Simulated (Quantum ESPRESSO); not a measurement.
Records of electronic-structure calculations.

```xyz
2
Lattice="0.000 2.272 2.272 2.272 0.000 2.272 2.272 2.272 0.000" Properties=species:S:1:pos:R:3 pbc="T T T" subject="HfN (Fm-3m): coupling and resistivity with EPW" method="DFT PBE, scalar-relativistic, plane waves, PseudoDojo 0.4.1 norm-conserving pseudopotentials" program="Quantum ESPRESSO 7.5" settings_of_one_run="cutoff 1142.9 eV, cold occupations, smearing width 0.2721 eV, n Wannier 9, projections Hf: s;d, N: p, frozen window top 2.5 eV over the Fermi level, coarse k mesh 9×9×9, 3×3×3 q-mesh, 9×9×9 k-mesh, fine q mesh 10×10×10, fine mesh 20×20×20, delta width 0 eV; 0 is adaptive, window 0.32 eV, temperatures (150, 200, 273, 300, 400, 500) K" cost="12 runs, 46 min in all on 8 MPI ranks of Arm Neoverse V2, shared host (the runs of this entry)" notes="On the finest meshes run, HfN (Fm-3m) has λ = 0.74 and an unconverged phonon-limited resistivity of 9.79 μΩ cm at 300 K. The resistivity rests on one fine mesh, a coarse one, and its convergence is untested: it is no result for this metal. N(E_F) runs from 0.28 to 0.29 states/eV a spin over these sums; λ is quoted for fine k 32×32×32, q 16×16×16, width 0.1 eV, and it is not converged. Between 150 and 500 K the resistivity rises by a factor of 3.46, against 3.33 for a straight line through the origin. A Bloch–Grüneisen curve with Θ = ħω_log/k_B would give 4.02, so the temperature dependence is not converged. Spin–orbit coupling is left out, though Hf is heavy. The q mesh of ph.x (3×3×3), the k mesh and smearing of the ground state (9×9×9) and EPW’s coarse k mesh (9×9×9) were not varied. Only scattering by harmonic phonons counts; impurities, grain boundaries and thermal expansion are left out, and μ* is typed." wannier_functions_band_error="9 functions; 9 meV r.m.s." coupling_constant_lambda_fine_k_32x32x32_q_16x16x16_width_0p1_ev_window_0p41_ev="0.741" omega_log="25.5 meV" tc_at_mu_star_0p13_allen_dynes="9.6 K" resistivity_at_300_k_20x20x20="9.79 μΩ cm, unsound"
Hf    0.000    0.000    0.000
N     2.272    2.272    2.272
```

[The logs of pw.x and epw.x are selected lines.]

[Logs are printed without paths, hosts, clocks, repeated set-up lines and the standing remarks that a program may print on its own settings, such as how far it seeks lower states.]

[Hosts, paths, dates, database ids (printed as entryN), source tags and the programs' standing remarks are cut or masked in the printed files.]
